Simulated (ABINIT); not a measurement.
Two runs on MgO (Fm-3m).

The structure is cubic, space group Fm-3m (No. 225). The conventional cell has a = 4.194 Å, b = 4.194 Å, c = 4.194 Å, α = 90.00°, β = 90.00°, γ = 90.00°. Nearest to Mg lie 6 O at 2.10 Å. Nearest to O lie 6 Mg at 2.10 Å. Farther neighbours and most contacts between anions are not listed.

```xyz
2
Lattice="0.0000 2.0970 2.0970 2.0970 0.0000 2.0970 2.0970 2.0970 0.0000" Properties=species:S:1:pos:R:3 pbc="T T T"
Mg    0.0000    0.0000    0.0000
O     2.0970    2.0970    2.0970
```

The cell and positions are those that the Materials Project relaxed with its own functionals (PBE, PBE+U or r2SCAN), kept fixed.

The first (ABINIT, G0W0 on PBE, norm-conserving files, 6×6×6 mesh, 92 bands, screening to 217.7 eV, Godby-Needs plasmon pole) moved the gap on the mesh from 4.89 eV to 7.19 eV.

Question: What gap does the second give (ABINIT, QSGW on PBE, norm-conserving files, 6×6×6 mesh, 92 bands, screening to 217.7 eV, Godby-Needs plasmon pole, carried to self-consistency)?

8.52 eV, that is +1.32 eV from the first. Updating levels and orbitals weakens the screening, and without vertex terms the gap overshoots.

In the updated screening the q = 0 part is built from Kohn-Sham bands under a rigid shift, the other q from the quasiparticle levels.

Measured cost of this study's runs, whether or not they are used above (ABINIT, PBE, MgO, 2 atoms, cutoff 38 Ha), all on 8 MPI ranks of Arm Neoverse N1, shared host:

| run | k-mesh | bands | screening cutoff | frequencies | runs | wall time |
| --- | --- | --- | --- | --- | --- | --- |
| SCF | 8×8×8 | – | – | – | 1 | 4.7 s |
| states at fixed density | 6×6×6 | 100 | – | – | 1 | 15 s |
| screening | 6×6×6 | 92 | 8 Ha | plasmon pole | 1 | 69 s |
| G0W0 self-energy | 6×6×6 | 92 | 8 Ha | plasmon pole | 1 | 5.2 s |
| QSGW self-energy, one cycle | 6×6×6 | 92 | 8 Ha | plasmon pole | 8 | 8 to 12 min each |
| screening, one cycle | 6×6×6 | 92 | 8 Ha | plasmon pole | 14 | 4.3 s to 1.9 min each |

Each time is that of one step. Some steps read the files of earlier runs, which need not all be listed here.

[Paths, hosts, dates, memory and timing lines, banners, echoed tables and standing remarks are left out of the program output.]

[Logs are printed without paths, hosts, clocks, repeated set-up lines and the standing remarks that a program may print on its own settings, such as how far it seeks lower states.]

[Runs of the session that timed out or met a known fault of the program may be left out.]

[Hosts, paths, dates, database ids (printed as entryN), source tags and the programs' standing remarks are cut or masked in the printed files.]

[G0W0 gaps are taken among the corrected bands and points alone; a level outside them can change the order at an edge.]

[Where the unnamed code stands beside ABINIT at settings called matched, ABINIT's density can come from a denser mesh and the files from another edition; pairs whose starting gaps differed by over 0.03 eV were left out, so agreement reads better than it is.]
